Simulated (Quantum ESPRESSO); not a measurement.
# Core-hole calculation of the Ge K edge in GeSe (Fm-3m), part 3 of 3

What does one-electron theory with a core hole give for the Ge K edge of GeSe (Fm-3m)?

Quantum ESPRESSO 7.5; X-ray absorption near-edge structure, plane-wave PAW LDA, one-electron final states by a Lanczos continued fraction.

So far. Step 3 (Spectrum without a core hole, Ge atom 2): Main maxima below 30 eV (height): 1.6 eV (1.64), 3.3 eV (1.77), 12.3 eV (0.81) and 19.5 eV (0.85). A K edge sees empty p states on the absorber. Step 7 (Spectrum with XCH, Ge atom 2): Main maxima below 30 eV (height): 1.6 eV (2.12), 3.3 eV (1.98), 11.9 eV (0.89) and 17.8 eV (0.90). 

## 8. Cell without a hole, the energy reference

Level of this step: plane-wave PAW DFT, LDA, scalar-relativistic, self-consistent field (Quantum ESPRESSO).

The cell and mesh change for the next run, so it gets a reference energy of its own.

scf.in reads:

```
&control
   calculation='scf', prefix='x', pseudo_dir='../pp', outdir='tmp', tprnfor=.true.
/
&system
   ibrav=0, nat=2, ntyp=2, nbnd=9
   ecutwfc=40, ecutrho=220
   occupations='smearing', smearing='mv', degauss=0.015
/
&electrons
   conv_thr=2.0e-08, electron_maxstep=120
   mixing_beta=0.5
/
ATOMIC_SPECIES
Se 1.0 Se.lda-n-kjpaw.UPF
Ge 1.0 Ge.lda-nx-kjpaw.UPF
CELL_PARAMETERS angstrom
  0.00000000 2.80845366 2.80845366
  2.80845366 0.00000000 2.80845366
  2.80845366 2.80845366 0.00000000
ATOMIC_POSITIONS crystal
Se   0.50000000 0.50000000 0.50000000
Ge   0.00000000 0.00000000 0.00000000
K_POINTS automatic
8 8 8 0 0 0
```

Command:

```bash
$ OMP_NUM_THREADS=1 mpirun --oversubscribe --bind-to none -np 4 pw.x -nk 4 -in scf.in > scf.out
```

Log:

```text
     [... banner and references ...]
[banner, memory and clock lines left out]
using ibrav=0 with symmetry is DISCOURAGED, use correct ibrav instead

     G-vector sticks info

     bravais-lattice index     =            0
     lattice parameter (alat)  =       7.5055  a.u.
     unit-cell volume          =     298.9705 (a.u.)^3
     number of atoms/cell      =            2
     number of atomic types    =            2
[...]
ewald contribution        =     -27.38916517 Ry
     one-center paw contrib.   =    -309.81181429 Ry

     convergence has been achieved in   6 iterations

     Forces acting on atoms (cartesian axes, Ry/au):

     atom    1 type  1   force =     0.00000000    0.00000000    0.00000000
     atom    2 type  2   force =     0.00000000    0.00000000    0.00000000

     Total force =     0.000000     Total SCF correction =     0.000000

     XML data file, charge density, pseudopotentials, collected wavefunctions
[key lines of the parts left out:]
!    total energy              =    -341.10018709 Ry
the Fermi energy is     6.6390 ev
```

Elapsed: 2.1 s, on 4 MPI ranks of Intel Xeon Platinum 8488C (Sapphire Rapids), shared host; peak memory 0.06 GiB.

## 9. Cell with XCH, Ge atom 2

A smaller cell brings the holes closer; here they are 4.0 Å apart.

Changed against the first core-hole run: supercell atoms from 8 to 2.

Changes to scf.in since step 8:

```diff
@@ -4,3 +4,3 @@
 &system
-   ibrav=0, nat=2, ntyp=2, nbnd=9
+   ibrav=0, nat=2, ntyp=2, nbnd=10
    ecutwfc=40, ecutrho=220
@@ -14,3 +14,3 @@
 Se 1.0 Se.lda-n-kjpaw.UPF
-Ge 1.0 Ge.lda-nx-kjpaw.UPF
+Ge0 1.0 Ge.lda-nx-kjpaw-1sch.UPF
 CELL_PARAMETERS angstrom
@@ -21,3 +21,3 @@
 Se   0.50000000 0.50000000 0.50000000
-Ge   0.00000000 0.00000000 0.00000000
+Ge0  0.00000000 0.00000000 0.00000000
 K_POINTS automatic
```

Log:

```text
     [... banner and references ...]
[banner, memory and clock lines left out]
using ibrav=0 with symmetry is DISCOURAGED, use correct ibrav instead

     G-vector sticks info

     bravais-lattice index     =            0
     lattice parameter (alat)  =       7.5055  a.u.
     unit-cell volume          =     298.9705 (a.u.)^3
     number of atoms/cell      =            2
     number of atomic types    =            2
[...]
ewald contribution        =     -32.50866969 Ry
     one-center paw contrib.   =    -292.75592852 Ry

     convergence has been achieved in   6 iterations

     Forces acting on atoms (cartesian axes, Ry/au):

     atom    1 type  1   force =    -0.00000000   -0.00000000    0.00000000
     atom    2 type  2   force =     0.00000000    0.00000000    0.00000000

     Total force =     0.000000     Total SCF correction =     0.000000

     XML data file, charge density, pseudopotentials, collected wavefunctions
[key lines of the parts left out:]
!    total energy              =    -327.37277433 Ry
the Fermi energy is     7.0540 ev
```

Run time: 2.2 s. Hardware: 4 MPI ranks; peak memory 0.06 GiB; 8.1 s of CPU time.

## 10. Spectrum with XCH, Ge atom 2

Changed against the first core-hole run: supercell atoms from 8 to 2.

xspectra.in reads:

```
&input_xspectra
   calculation='xanes_dipole', edge='K'
   prefix='x', outdir='tmp', xiabs=2, xe0=7.054
   xonly_plot=.false., x_save_file='xanes.sav'
   xniter=3000, xcheck_conv=20, xerror=0.005
   xcoordcrys=.false., xepsilon(1)=1, xepsilon(2)=0, xepsilon(3)=0
/
&plot
   xnepoint=413, xemin=-10, xemax=45, terminator=.true., cut_occ_states=.true.
   xgamma=0.4
/
&pseudos
   filecore='../Ge.wfc'
/
&cut_occ
   cut_desmooth=0.1, cut_stepl=0.05, cut_stepu=0.05, cut_ierror=1e-5
/
7 7 7 0 0 0
```

Command:

```bash
$ OMP_NUM_THREADS=1 mpirun --oversubscribe --bind-to none -np 4 xspectra.x -nk 4 -in xspectra.in > xspectra.out
```

Log:

```text
     [... banner and references ...]
Reading input_file

     calculation: xanes_dipole

     xepsilon  [cartesian coordinates]:   1.000000   0.000000   0.000000

     xonly_plot: FALSE
        => complete calculation: Lanczos + spectrum plot

     filecore (core-wavefunction file): ../Ge.wfc

     main plot parameters:
        cut_occ_states: TRUE
        gamma_mode:  constant
        -> using xgamma [eV]:  0.40
        xemin [eV]: -10.00
        xemax [eV]:  45.00
        xnepoint:  413
        xe0 [eV]:   7.054000 (energy zero read in input file)

[...]
x_save_file name:
     ->  xanes.sav
     x_save_file version:  2

     ... End STEP 1 ...

     ... Begin STEP 2 ...

     The spectrum is calculated using the following parameters:
        xe0 [eV]:    7.0540
        the occupied states are elimintate from the spectrum
        xemin [eV]: -10.00
        xemax [eV]:  45.00
        xnepoint:  413
        constant broadening parameter [eV]:    0.400
        Core level energy [eV]: -0.1110E+05
         (from electron binding energy of neutral atoms in X-ray data booklet)

     Cross-section successfully written in xanes.dat

     ... End STEP 2 ...

                                END JOB XSpectra
```

The job ended after 7.5 s (4 MPI ranks; peak memory 0.07 GiB; 29 s of CPU time).

These settings depart from the first run's and aren't meant as converged.

Against the first run the r.m.s. difference is 7 %. The highest intensity below 24 eV goes from 1.6 eV (2.12) to 2.9 eV (2.05).

| E (eV) | first run | this run |
| --- | --- | --- |
| -2.0 | 0.28 | 0.29 |
| -0.5 | 0.75 | 0.82 |
| 1.0 | 1.82 | 1.63 |
| 2.5 | 1.88 | 2.02 |
| 4.0 | 1.75 | 1.77 |
| 5.5 | 0.88 | 0.93 |
| 7.0 | 0.60 | 0.57 |
| 8.5 | 0.52 | 0.58 |
| 10.0 | 0.68 | 0.67 |
| 11.5 | 0.87 | 0.79 |
| 13.0 | 0.76 | 0.74 |
| 14.5 | 0.74 | 0.76 |
| 16.0 | 0.76 | 0.81 |
| 17.5 | 0.89 | 0.85 |
| 19.0 | 0.85 | 0.86 |
| 20.5 | 0.77 | 0.80 |
| 22.0 | 0.76 | 0.77 |
| 23.5 | 0.76 | 0.76 |
| 25.0 | 0.77 | 0.75 |
| 26.5 | 0.77 | 0.77 |
| 28.0 | 0.72 | 0.78 |
| 29.5 | 0.76 | 0.79 |
| 31.0 | 0.86 | 0.82 |

## 11. With and without the hole

Both curves are counted from their own zero, so only the shift of weight within the empty states shows.

```csv
E (eV),no hole,XCH
-2.0,0.22,0.28
-1.0,0.37,0.52
0.0,0.77,1.05
1.0,1.48,1.82
2.0,1.61,2.02
3.0,1.74,1.92
4.0,1.74,1.75
5.0,1.59,1.13
6.0,1.28,0.72
7.0,0.87,0.60
8.0,0.67,0.54
9.0,0.63,0.54
10.0,0.64,0.68
11.0,0.71,0.81
12.0,0.80,0.89
13.0,0.77,0.76
14.0,0.71,0.73
15.0,0.71,0.74
16.0,0.75,0.76
17.0,0.80,0.86
18.0,0.83,0.89
19.0,0.84,0.85
20.0,0.84,0.78
21.0,0.78,0.76
22.0,0.74,0.76
23.0,0.73,0.76
24.0,0.73,0.77
25.0,0.72,0.77
26.0,0.72,0.77
27.0,0.73,0.76
28.0,0.73,0.72
29.0,0.72,0.73
30.0,0.72,0.80
31.0,0.73,0.86
32.0,0.78,0.86
```

With each curve scaled to its own mean, the area from −2 to 6 eV with the hole is 10.7 against 10.1, and the centre of weight from −1 to 20 eV moves by -0.2 eV (first and strongest maxima below 20 eV: 1.6 eV (1.64), 3.3 eV (1.77) and 19.5 eV (0.85) without the hole, 1.6 eV (2.12), 3.3 eV (1.98) and 17.8 eV (0.90) with it); the shape changes all the same, by 19 % r.m.s.

## 12. Runs not followed above

These runs aren't followed: redraws of a spectrum that repeat one shown, runs with a planted fault or a state judged unsound, or a program's part that gave no sound spectrum.

| program | step | status | elapsed |
| --- | --- | --- | --- |
| Quantum ESPRESSO | no core hole, redrawn | converged | 2.9 s |
| Quantum ESPRESSO | spectrum with XCH, redrawn | converged | 1.1 s |

## 13. Results

```
absorber and edge             : Ge K, atom 2 of the ground-state input (counted from 1)
surroundings                  : 6 Se at 2.81 Å (octahedral, site symmetry m-3m)
highest intensity below 24 eV : 1.6 eV above the zero, height 2.12
```

**Reading.** The Ge K edge of atom 2, with 6 Se at 2.81 Å (octahedral, site symmetry m-3m), has its highest intensity of the first 24 eV at 1.6 eV above the zero, 2.1 times the mean level of the first 20 eV (Lorentzian half width 0.98 eV up to 4 eV, rising linearly to 1.75 eV at 25 eV (not a setting of the program: the run's 0.4 eV curve was folded afterwards with a further Lorentzian)). With each curve scaled to its own mean, the area from −2 to 6 eV with the hole is 10.7 against 10.1, and the centre of weight from −1 to 20 eV moves by -0.2 eV (first and strongest maxima below 20 eV: 1.6 eV (1.64), 3.3 eV (1.77) and 19.5 eV (0.85) without the hole, 1.6 eV (2.12), 3.3 eV (1.98) and 17.8 eV (0.90) with it); the shape changes all the same, by 19 % r.m.s. A cell with holes 4.0 Å apart changes the curve by 7 % r.m.s. (7 % after the best shift). 2 further runs of this session are left out of this account as redundant. The unit cell's mesh shows no gap over 0.35 eV. That is right for a metallic compound; for a small-gap or correlated insulator it would be the fault of the functional or of the assumed magnetic order, and the hole would be screened too well. The holes are only 5.6 Å apart, so the shape is probably not converged with cell size; no larger cell was run here. The structure is a computed Materials Project entry and may be a hypothetical form.

[Banner, clock and machine lines of the logs are left out without a mark of their own.]

[Logs are printed without paths, hosts, clocks, repeated set-up lines and the standing remarks that a program may print on its own settings, such as how far it seeks lower states.]

[Hosts, paths, dates, database ids (printed as entryN), source tags and the programs' standing remarks are cut or masked in the printed files.]

[Lists of maxima count a maximum above −3 eV only where it reaches 4 % of the highest in the window and stands out from its surroundings by 2 % of it (1.5 % where it reaches 55 %); shoulders and weaker maxima are passed over, and of the rest the first, up to two pre-edge ones and the few strongest are named.]
